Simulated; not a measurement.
## The valence band of NaClO4 as photoemission sees it

Wanted: projected DOS of NaClO4, weighted into photoemission and X-ray emission spectra, at several levels of theory.

Calculated with an electronic-structure code; DFT, PBEsol, plane-wave PAW, default files, scalar-relativistic, in the first sound run; inputs show where later runs differ.

## Step 1: Starting point

Symmetry: I-42m, No. 121, tetragonal system. Conventional cell: a = 4.925 Å, b = 4.925 Å, c = 6.306 Å, α = 90.00°, β = 90.00°, γ = 90.00°. Nearest to Cl lie 4 O at 1.44 Å. Nearest to Na lie 8 O at 2.46 to 2.59 Å. Nearest to O lie 1 Cl at 1.44 Å and 2 Na at 2.46 to 2.59 Å. Farther neighbours and most contacts between anions are not listed.

Structure file:

```cif
data_structure
_symmetry_space_group_name_H-M 'I-42m'
_symmetry_Int_Tables_number 121
_cell_length_a 4.9254
_cell_length_b 4.9254
_cell_length_c 6.3060
_cell_angle_alpha 90.000
_cell_angle_beta 90.000
_cell_angle_gamma 90.000
_cell_volume 152.98
loop_
_atom_site_label
_atom_site_type_symbol
_atom_site_symmetry_multiplicity
_atom_site_Wyckoff_symbol
_atom_site_fract_x
_atom_site_fract_y
_atom_site_fract_z
_atom_site_occupancy
Cl1 Cl 2 a 0.00000 0.00000 0.00000 1
Na1 Na 2 b 0.00000 0.00000 0.50000 1
O1 O 8 i 0.33168 0.33168 0.36618 1
```

## Step 2: The base run

The base run gives the projected DOS, from which the spectra are built. The DOS is taken on a denser mesh than the density.

File input.yaml:

```yaml
crystal:
  lattice:
    - [-2.4627043181, 2.4627043181, 3.1530216]
    - [2.4627043181, -2.4627043181, 3.1530216]
    - [2.4627043181, 2.4627043181, -3.1530216]
  atoms:
    - { symbol: Cl, position: [0.0, 0.0, 0.0] }
    - { symbol: Na, position: [0.5, 0.5, 0.0] }
    - { symbol: O, position: [0.69785418, 0.69785418, 0.66335737] }
    - { symbol: O, position: [0.30214582, 0.96550319, 0.0] }
    - { symbol: O, position: [0.96550319, 0.30214582, 0.0] }
    - { symbol: O, position: [0.03449681, 0.03449681, 0.33664263] }
kpoints:
  mp_grid: { grid: [8, 8, 8] }
  band_path:
    path:
      - [[0.0, 0.0, 0.0], [0.0, 0.0, 0.5], [0.25, 0.25, 0.25], [0.0, 0.5, 0.0], [0.0, 0.0, 0.0], [0.5, 0.5, -0.5], [0.402514, 0.597486, -0.402514]]
      - [[-0.402514, 0.402514, 0.402514], [0.0, 0.0, 0.0]]
      - [[0.0, 0.0, 0.5], [-0.305029, 0.305029, 0.5]]
      - [[0.5, 0.5, -0.305029], [0.5, 0.5, -0.5]]
    npoints: 10
scf:
  occupations: { method: fermi_dirac, width: 0.02 }
  n_extra_bands: 16
hamiltonian:
  xc: pbesol
  pseudopotentials: { kind: paw }
output:
  forces: true
  stress: true
  dos:
    projected: true
    de: 0.05
    e_range: [-30, 12]
    nscf_kmesh: { grid: [12, 12, 12] }
  fatbands: true
```

Started as:

```sh
$ dft run input.yaml --threads 2 --pin off --max-ram 4096MiB --backend cpu --events-out ev --progress --plain --runs-dir out
```

Numbers of over 12 decimals in the logs are rounded to 6 here.

The log of the run:

```text
scf.n_extra_bands = 16 over 20 filled bands (N_el = 40.0): the run solves 36 bands
Engine: dft, aarch64-unknown-linux-gnu
Pseudopotentials: kind: paw
Pseudopotential: Cl, paw, valence charge 7, recommended cutoff 420 eV (normal), Cl.paw
Pseudopotential: Na, paw, valence charge 9, recommended cutoff 420 eV (normal), Na.paw
Pseudopotential: O, paw, valence charge 6, recommended cutoff 420 eV (normal), O.paw
Functional definition: PBEsol
  exchange = pbesol_x
  correlation = pbesol_c
Crystal: 6 atoms, lattice volume = 76.491 Å³
Basis set: ecut = 420 eV, 1487 PW (Γ), exchange–correlation on 64×64×64 points (8 copies of the dense FFT grid, shifted against one another)
Bands: 36, of which v1, the nominal top of the filled ones, is band 20 counted from 1 (19 counted from 0)
Symmetry: 8 space group operations
Space group: I-42m (ITA 121), of the structure as read, at distance tolerance 4.2e-5 Å
k-points: 59 of 512 (time reversal used)
Non-local potential: Cl, projectors of the file, l = 0: 2, l = 1: 2, l = 2: 2
Non-local potential: Na, projectors of the file, l = 0: 3, l = 1: 2, l = 2: 1
Non-local potential: O, projectors of the file, l = 0: 2, l = 1: 2, l = 2: 1
PAW form: soft (Blöchl's): semilocal exchange-correlation on the pseudo side does not see the compensation charge
PAW frozen core: Cl, regenerated for the run's functional, and the local potential with it (the file was generated under x = pbe(κ = 0.804, μ = 0.219515), c = pbe(β = 0.066725))
PAW frozen core: Na, regenerated for the run's functional, and the local potential with it (the file was generated under x = pbe(κ = 0.804, μ = 0.219515), c = pbe(β = 0.066725))
PAW frozen core: O, regenerated for the run's functional, and the local potential with it (the file was generated under x = pbe(κ = 0.804, μ = 0.219515), c = pbe(β = 0.066725))
PAW one-centre angular grid: Cl, 110 points (default); XC on 64 Gauss nodes
PAW one-centre angular grid: Na, 110 points (default); XC on 64 Gauss nodes
PAW one-centre angular grid: O, 110 points (default); XC on 64 Gauss nodes
Initial density: superposition of atomic densities (neutral atoms: chi_scale 0, normalization atom), corrected by the library's trained network
Initial wavefunctions: pseudopotential atomic-orbital guess
Functional: x = pbesol(κ = 0.804, μ = 0.123457), c = pbesol(β = 0.046)
SCF iter   1: F=—  HF=-4773.758646 eV  |F-HF|=—  |Δ(HF+E_count)|=         —  Δρ=9.51e-3  dr2=4.77e-2  ethr=1.77e-3  ⟨swp⟩=6.3  Hψ=11104  notcnv=0  defer=105
preconditioner: auto → none  [insulator: Δε(μ)=5.710 eV  Ē_g=23.231 eV  σ=0.020 eV  W_gap=1.00  n_scr=14 (ndim 8)  ℏωp=26.2 eV  f_vac=0.141  D(μ)=0.00/eV (n_scr^D=0)  ε∞_Penn≈2.3]
SCF iter   2: F=—  HF=-4773.752857 eV  |F-HF|=—  |Δ(HF+E_count)|=   5.79e-3  Δρ=3.76e-3  dr2=9.87e-3  ethr=1.19e-4  ⟨swp⟩=2.4  Hψ=3675  notcnv=0  defer=667
SCF iter   3: F=—  HF=-4773.750833 eV  |F-HF|=—  |Δ(HF+E_count)|=   2.02e-3  Δρ=9.64e-4  dr2=3.34e-4  ethr=2.47e-5  ⟨swp⟩=2.0  Hψ=2574  notcnv=0  defer=667
SCF iter   4: F=—  HF=-4773.751350 eV  |F-HF|=—  |Δ(HF+E_count)|=   5.17e-4  Δρ=3.44e-4  dr2=3.19e-5  ethr=8.35e-7  ⟨swp⟩=2.8  Hψ=2846  notcnv=0  defer=667
SCF iter   5: F=—  HF=-4773.751466 eV  |F-HF|=—  |Δ(HF+E_count)|=   1.16e-4  Δρ=4.81e-5  dr2=6.12e-7  ethr=7.99e-8  ⟨swp⟩=2.4  Hψ=2640  notcnv=0  defer=667
SCF iter   6: F=-4773.751469 eV  HF=-4773.751469 eV  |F-HF|=1.72e-7  |Δ(HF+E_count)|=   2.73e-6  Δρ=1.60e-5  dr2=7.01e-8  ethr=2.50e-10  ⟨swp⟩=11.0  Hψ=12386  notcnv=0
SCF 1 converged in 6 iterations: F = -4773.751469 eV  dr2 = 7.01e-8
  greatest PAW one-centre occupation: 0.999 electrons in one spin orbital (limit 2), on the Na atom at site 1 (counted from 0), in its partial waves of l = 0
NSCF: frozen V_eff on 94 k-points
NSCF: frozen V_eff on 163 k-points
SCF converged after 6 iterations
Free energy (F): -4773.751469 eV
Harris-Foulkes:  -4773.751469 eV  (|F-HF|=1.72e-7)
Internal energy: -4773.751469 eV  (E = F + TS)
E sigma→0 (E₀):  -4773.751469 eV
Fermi energy:    5.435650 eV
--- Per-component energies (eV) ---
  E_band       = -387.855306
  E_kinetic    = 998.249189
  E_local      = -3341.423618  (includes V_loc(G=0)·N_el)
  E_nonlocal   = 340.459863
  E_hartree    = 1171.886323
  E_xc         = -435.841294
  E_vxc        = -545.168517  (∫ρ·V_xc dr)
  E_paw        = -1507.573719  (= ΣΔE_a)
  E_vpaw       = -183.755362  (= ΣTr[D̂ρ^β])
  E_aug_tail   = 0.009810  (compensation charges beyond the density's cutoff)
  E_ewald      = -1999.792300
  E_core_change = 0.274278  (= ΣΔE_core)
  E_smearing   = -0.000000  (= −TS)
  E_closure    = -0.000000  (closes the sum)
  Σ components = -4773.751469   (vs F -4773.751469, Δ=0.00e0)
--- Forces (eV/Å), atoms counted from 1 ---
  atom   1  Cl    -0.00000000     0.00000000     0.00000000
  atom   2  Na     0.00000000     0.00000000    -0.00000000
  atom   3  O     -0.30395843    -0.30395843    -0.32195689
  atom   4  O     -0.30395843     0.30395843     0.32195689
  atom   5  O      0.30395843    -0.30395843     0.32195689
  atom   6  O      0.30395843     0.30395843    -0.32195689
  max |Σ_I F_I| component: 5.55e-17 eV/Å
--- Stress (GPa, compression-positive) ---
        3.346045       0.000000       0.000000
        0.000000       3.346045      -0.000000
        0.000000      -0.000000       3.676357
  P = ⅓ Tr σ = 3.4561 GPa (34.561 kbar)
--- Band table (eV; the first three rows and the last of 59) ---
  k-point 0: bands = [... 16 lower, 0.2748, 1.5231, 1.6546, 1.6546, 8.3245, 10.1494, 10.9391, 10.9391, ... 12 higher]
  k-point 1: bands = [... 16 lower, 0.2221, 1.6257, 1.6769, 1.7146, 8.6215, 10.1926, 10.8266, 10.8555, ... 12 higher]
  k-point 2: bands = [... 16 lower, 0.1368, 1.7711, 1.8525, 1.8682, 9.2786, 10.2652, 10.5656, 10.6499, ... 12 higher]
  k-point 58: bands = [... 16 lower, -0.6346, 2.1974, 2.1974, 2.5318, 10.0964, 10.0964, 10.1761, 10.6788, ... 12 higher]
```

It took 34 s on 2 threads of Arm Neoverse V2, shared host; peak memory 0.46 GiB; 68 s of CPU time.

Reading the cycles: dr2 is the Hartree energy of the density residual (eV), the measure of convergence; HF is the Harris–Foulkes estimate of the energy, which meets the free energy F at convergence.

Numbers from this step:

| Property | Result |
| --- | --- |
| free energy | -4773.7515 eV |
| Fermi energy | 5.436 eV |
| symmetry operations | 8 |
| pressure | 3.456 GPa |
| gap on the k-mesh | 5.793 eV |
| zero of energy | valence-band maximum |
| share of occupied states in no projected shell | 0.0163 of the occupied states in the window |
| gap on the path | 5.793 eV |
| least direct gap on the path | 6.670 eV |
| valence top on path | 0 eV |

The electronic bands at the labelled points (eV, zero at the valence-band maximum; v1 is the highest filled band, c1 the lowest empty one):

```tsv
point	v4	v3	v2	v1	c1
Γ	-2.26	-1.01	-0.88	-0.88	5.79
halfway	-2.40	-0.76	-0.68	-0.66	6.75
X	-2.53	-0.55	-0.50	-0.32	7.39
halfway	-2.64	-0.56	-0.53	-0.32	7.35
P	-2.90	-0.56	-0.56	-0.33	7.40
halfway	-2.48	-0.74	-0.55	-0.26	7.33
N	-2.30	-0.89	-0.54	-0.24	7.40
halfway	-2.28	-0.90	-0.71	-0.58	6.63
Γ	-2.26	-1.01	-0.88	-0.88	5.79
halfway	-2.69	-0.62	-0.62	-0.44	7.07
M	-3.17	-0.33	-0.33	0.00	7.57
halfway	-3.12	-0.35	-0.34	-0.01	7.55
S	-3.02	-0.40	-0.36	-0.06	7.52
jump to S0	-3.02	-0.40	-0.36	-0.06	7.52
halfway	-2.56	-0.73	-0.63	-0.57	7.03
Γ	-2.26	-1.01	-0.88	-0.88	5.79
jump to X	-2.53	-0.55	-0.50	-0.32	7.39
halfway	-2.57	-0.50	-0.48	-0.25	7.46
R	-2.83	-0.41	-0.40	-0.11	7.46
jump to G	-2.83	-0.41	-0.40	-0.11	7.46
halfway	-3.06	-0.36	-0.35	-0.03	7.52
M	-3.17	-0.33	-0.33	0.00	7.57
```

Of the projections kept (Cl s, Cl p, Na s, O s, O p, not projected), the largest for each band there; the rest of the weight can lie on other orbitals:

```tsv
point	v4	v3	v2	v1	c1
Γ	O p 0.94	O p 1.00	O p 0.99	O p 0.99	Na s 0.49
X	O p 0.94	O p 0.99	O p 0.99	O p 1.00	O p 0.33
P	O p 0.91	O p 0.99	O p 0.99	O p 1.00	O p 0.51
N	O p 0.93	O p 0.99	O p 0.99	O p 0.99	O p 0.40
Γ	O p 0.94	O p 1.00	O p 0.99	O p 0.99	Na s 0.49
M	O p 0.93	O p 0.99	O p 0.99	O p 1.00	Cl p 0.40
```

The DOS has structure finer than the step of the table below, so its rows give means over 2 eV, whole bins alone (the curve runs from -27.1 to 14.8 eV). Peaks (eV: height): total -26.4: 18.7, -20.6: 32.5, -19.9: 39.5, 7.7: 22.5; O 2p -3.5: 9.59, -3.0: 8.10, -0.6: 14.4, 7.7: 9.33; O 2s -26.4: 6.00, -19.9: 23.7, -9.6: 3.64, -7.4: 3.29; Cl 3p -19.9: 11.0, -7.4: 2.49, 7.7: 6.91; Na 3p* 7.7: 3.54, 12.3: 2.12, 13.6: 4.22, 14.7: 4.44.

* holds the states left over by the projection beside any projected weight of its own. The DOS by E, zero at the valence-band maximum; means over each step; 7 of 8 lines; values in states/eV/cell:

```tsv
E (eV)	total	O 2p	O 2s	Cl 3p	Na 3p*	Cl 3s	Na 3s
-26	1.00	0.160	0.319	4.2e-5	0	0.492	0.0174
-24	0	0	0	0	0	0	0
-22	0	0	0	0	0	0	0
-20	6.00	0.200	1.87	0.878	0	4.7e-4	0.0126
-18	0	0	0	0	0	0	0
-16	0	0	0	0	0	0	0
-14	0	0	0	0	0	0	0
-12	0	0	0	0	0	0	0
-10	1.000	0.261	0.572	0.00155	0.00934	0.120	0.0363
-8	2.27	1.14	0.622	0.462	0.0342	7.1e-4	0.0126
-6	0.732	0.361	0.204	0.146	0.0115	1.5e-4	0.00891
-4	2.71	2.50	0.0118	0.0276	0.133	6.1e-4	0.0374
-2	2.29	2.13	0.0167	0.0278	0.111	6.8e-4	0.00405
0	3.00	2.97	0.00121	0.00132	0.0178	1.3e-4	0.00265
2	0	0	0	0	0	0	0
4	0	0	0	0	0	0	0
6	0.192	0.0473	0.0344	0.00222	0.00443	0.0297	0.0738
8	3.82	1.53	0.212	1.12	0.567	0.269	0.126
10	1.43	0.187	0.0384	0.0469	0.498	0.0594	0.602
12	1.75	0.0314	0.00686	0.0475	1.64	0.00308	0.0255
```

Sums over each group's atoms; a table of it gives point samples, which can step over narrow peaks. DOS of the group against E, zero at the valence-band maximum; values in states/eV:

```tsv
E (eV)	O3: O 2p	O3: O 2s	Cl1: Cl 3p	Cl1: Cl 3s	Na2: Na 3s	Na2: Na 2p
-22.5	0	0	0	0	0	0
-20.0	0.676	6.20	2.98	6.7e-4	0.0912	0.735
-17.5	0	0	0	0	0	0
-15.0	0	0	0	0	0	0
-12.5	0	0	0	0	0	0
-10.0	0.175	0.316	2.8e-4	0.0927	0.0764	0
-7.5	2.58	1.39	1.06	8.9e-4	0.0103	0
-5.0	0	0	0	0	0	0
-2.5	5.90	0.0561	0.0743	0.00177	0.00692	0
0.0	0.407	5.3e-5	7.4e-5	0	1.9e-5	0
2.5	0	0	0	0	0	0
5.0	0	0	0	0	0	0
7.5	2.29	0.330	1.45	0.603	0.255	0
10.0	0.145	0.0507	0.0470	0.0132	0.984	0
12.5	0.0250	0.00576	0.0351	0.00226	0.00995	0
```

Simulated valence spectra by photon energy, shown to 13 eV, since a deeper line would dwarf them at some energies; the 100 % can be that line's tail at the edge; this run's widths, added to any smearing of the DOS itself: Gaussian 0.45 eV, Lorentzian 0.1 eV plus 0.03 an eV of depth. Intensity against binding energy, zero at the valence-band maximum; values in % of the maximum within 13 eV:

```tsv
binding energy (eV)	150 eV	1486.7 eV	8047.8 eV
-1.0	1.15	0.419	0.290
-0.5	2.54	0.720	0.379
0.0	25.6	5.45	1.51
0.5	97.4	20.2	5.06
1.0	34.1	7.28	2.03
1.5	5.02	1.40	0.701
2.0	13.2	3.48	1.56
2.5	64.2	16.0	6.26
3.0	81.4	19.6	7.14
3.5	71.8	17.3	6.42
4.0	20.3	5.43	2.54
4.5	4.26	1.87	1.44
5.0	2.73	1.88	1.75
5.5	2.95	2.67	2.66
6.0	4.96	5.26	5.32
6.5	19.4	22.0	22.1
7.0	76.9	88.1	88.2
7.5	60.2	68.8	68.9
8.0	11.6	13.7	14.4
8.5	5.33	7.38	9.00
9.0	9.05	16.0	22.4
9.5	31.9	61.6	89.4
10.0	20.0	38.5	56.4
10.5	4.73	8.36	11.9
11.0	2.20	3.39	4.56
11.5	1.56	2.13	2.70
12.0	1.32	1.63	1.96
12.5	1.24	1.41	1.62
```

Maxima picked by a test of local sharpness, so broad peaks and shoulders can be missing; peaks within 0.45 eV of a curve's cut are left out. Valence peaks, by row:

```tsv
photon energy (eV)	binding energy (eV)	height (% of the maximum within 13 eV)	main shell	its share (%)
150	26.39	19.53	O 2s	44.61
150	20.59	233.4	Na 2p	88.05
150	9.638	35.11	O 2s	69.56
150	7.188	87.41	O 2p	44.89
150	3.038	81.59	O 2p	97.41
150	0.5378	100	O 2p	99.64
1487	26.39	56.68	Cl 3s	65.29
1487	19.99	175.4	O 2s	68.14
1487	9.638	68.18	O 2s	76.17
1487	7.188	100	O 2s	71.37
1487	3.038	19.6	O 2p	82.09
1487	0.5378	20.74	O 2p	97.28
8048	26.39	115.8	Cl 3s	80.23
8048	19.94	168.3	O 2s	87.16
8048	9.638	99.25	O 2s	63.43
8048	7.188	100	O 2s	86.53
8048	0.5378	5.193	O 2p	87.59
```

The intensity has structure finer than the step of the table below, so its rows give means over 1 eV, whole bins alone (the curve runs from -27.1 to 1.44 eV). Peaks (eV: height): Cl K-beta -20.0: 99.7, -7.2: 87.9; Cl K-beta, E along x -19.9: 100, -7.2: 87.6; Cl K-beta, E along y -19.9: 100, -7.2: 87.6; Cl K-beta, E along z -20.0: 99.6, -7.3: 89.7; Cl L2,3 -26.4: 99.5, -9.7: 39.9.

Shapes are the site's partial DOS without matrix elements, which overweights lines from ligand s bands. The intensity by emission energy less the core level's binding energy, zero at the valence-band maximum; means over each step; 7 of 9 lines; values in % of the unpolarised maximum:

```tsv
emission energy less the core level's binding energy (eV)	Cl K-beta	Cl K-beta, E along x	Cl K-beta, E along y	Cl K-beta, E along z	Cl L2,3	O K	O K, E along x
-26	1.20	1.17	1.17	1.25	62.8	1.77	1.76
-25	1.70	1.66	1.66	1.79	11.2	0.387	0.384
-24	2.62	2.54	2.54	2.78	3.72	0.179	0.177
-23	4.59	4.42	4.42	4.94	1.84	0.156	0.155
-22	10.1	9.59	9.59	11.3	1.11	0.232	0.230
-21	33.5	31.1	31.1	38.2	0.790	0.779	0.777
-20	86.1	85.8	85.8	86.8	0.582	2.98	2.94
-19	37.2	38.8	38.8	33.9	0.415	0.874	0.847
-18	10.8	11.0	11.0	10.2	0.330	0.241	0.236
-17	4.91	4.98	4.98	4.75	0.278	0.148	0.146
-16	2.89	2.92	2.92	2.83	0.248	0.128	0.127
-15	2.01	2.03	2.03	1.99	0.238	0.132	0.131
-14	1.60	1.61	1.61	1.59	0.254	0.152	0.151
-13	1.46	1.47	1.47	1.45	0.318	0.196	0.194
-12	1.54	1.55	1.55	1.53	0.526	0.289	0.287
-11	1.95	1.95	1.95	1.94	1.62	0.609	0.603
-10	3.17	3.17	3.17	3.15	21.3	4.30	4.24
-9	6.89	6.85	6.85	6.98	10.4	3.02	3.02
-8	32.0	31.3	31.3	33.4	1.000	7.78	7.93
-7	70.8	72.0	72.0	68.5	0.567	27.1	26.8
-6	16.8	17.9	17.9	14.7	0.231	3.27	3.11
-5	5.06	5.26	5.26	4.67	0.154	2.44	2.31
-4	4.77	4.98	4.98	4.34	0.173	25.4	22.1
-3	7.33	7.91	7.91	6.15	0.344	72.0	75.5
-2	3.30	3.63	3.63	2.64	0.127	20.5	20.9
-1	1.22	1.30	1.30	1.06	0.0905	42.0	38.7
0	0.785	0.836	0.836	0.681	0.0675	34.5	37.9
```

Table of broadened DOS, unweighted empty DOS by E, zero at the valence-band maximum; read off at these points:

```tsv
E (eV)	broadened DOS, unweighted empty DOS (states/eV/cell)
5.00	0
5.50	0.00493
6.00	0.112
6.50	0.349
7.00	1.38
7.50	6.89
7.74	9.63
8.00	6.62
8.50	0.488
9.00	0.590
9.50	1.72
10.00	1.37
10.50	1.20
11.00	1.60
11.50	1.77
12.00	1.79
12.50	1.81
13.00	2.01
13.50	3.05
13.64	3.21
14.00	2.54
```

The spectra weight each projected shell by its atomic cross section (Dirac–Hartree–Slater) and angular factor, for unpolarised light with the analyser at 60° from the beam. Broadening, on top of any smearing of the DOS itself: a Gaussian of 0.45 eV and a Lorentzian of 0.1 eV plus 0.03 times the binding energy (full widths), Fermi edge at 300 K. Curves are cut 10 eV under the photon energy, above any shell that the free atom's threshold puts out of reach, or at the lower edge of the window: 27.1 eV at 150 eV, 27.1 eV at 1486.7 eV and 27.1 eV at 8047.8 eV. A star in tables and legends marks shells that hold the states left over by the projection (1.6 % of the filled ones), a stand-in for orbitals that the files don't project on. Dipole terms alone, which is rough above 3 keV; no background, satellites or final-state effects.

Share of each shell in the spectrum's area (%), by photon energy:

```tsv
shell	150 eV	1486.7 eV	8047.8 eV
Cl 3s	1.6	10.3	25.2
Cl 3p	5.0	8.8	4.6
Na 2p	38.0	19.2	5.7
O 2s	19.9	52.6	62.3
O 2p	35.3	8.9	2.0
```

Cross sections used, in Mb an electron:

```tsv
shell	150 eV	1486.7 eV	8047.8 eV
Cl 3s	0.079	0.0012	2.0e-5
Cl 3p	0.088	3.8e-4	1.4e-6
Na 2p	0.35	4.4e-4	9.0e-7
O 2s	0.15	9.4e-4	7.3e-6
O 2p	0.098	6.3e-5	9.4e-8
```

At this lattice the functional leaves a pressure of 3.5 GPa, which widens the bands against the functional's own equilibrium.

(Continued in part 2 of 3.)

[Logs are printed without paths, hosts, clocks, repeated set-up lines and the standing remarks that a program may print on its own settings, such as how far it seeks lower states.]

[Hosts, paths, dates, database ids (printed as entryN), source tags and the programs' standing remarks are cut or masked in the printed files.]

[Maps of the electrostatic potential energy from the program leave out the sawtooth potential of an applied field or a dipole correction, so their vacuum need not be flat; work functions include it.]

[Peak lists hold at most the 14 tallest peaks of each spectrum; further lines can be left out.]
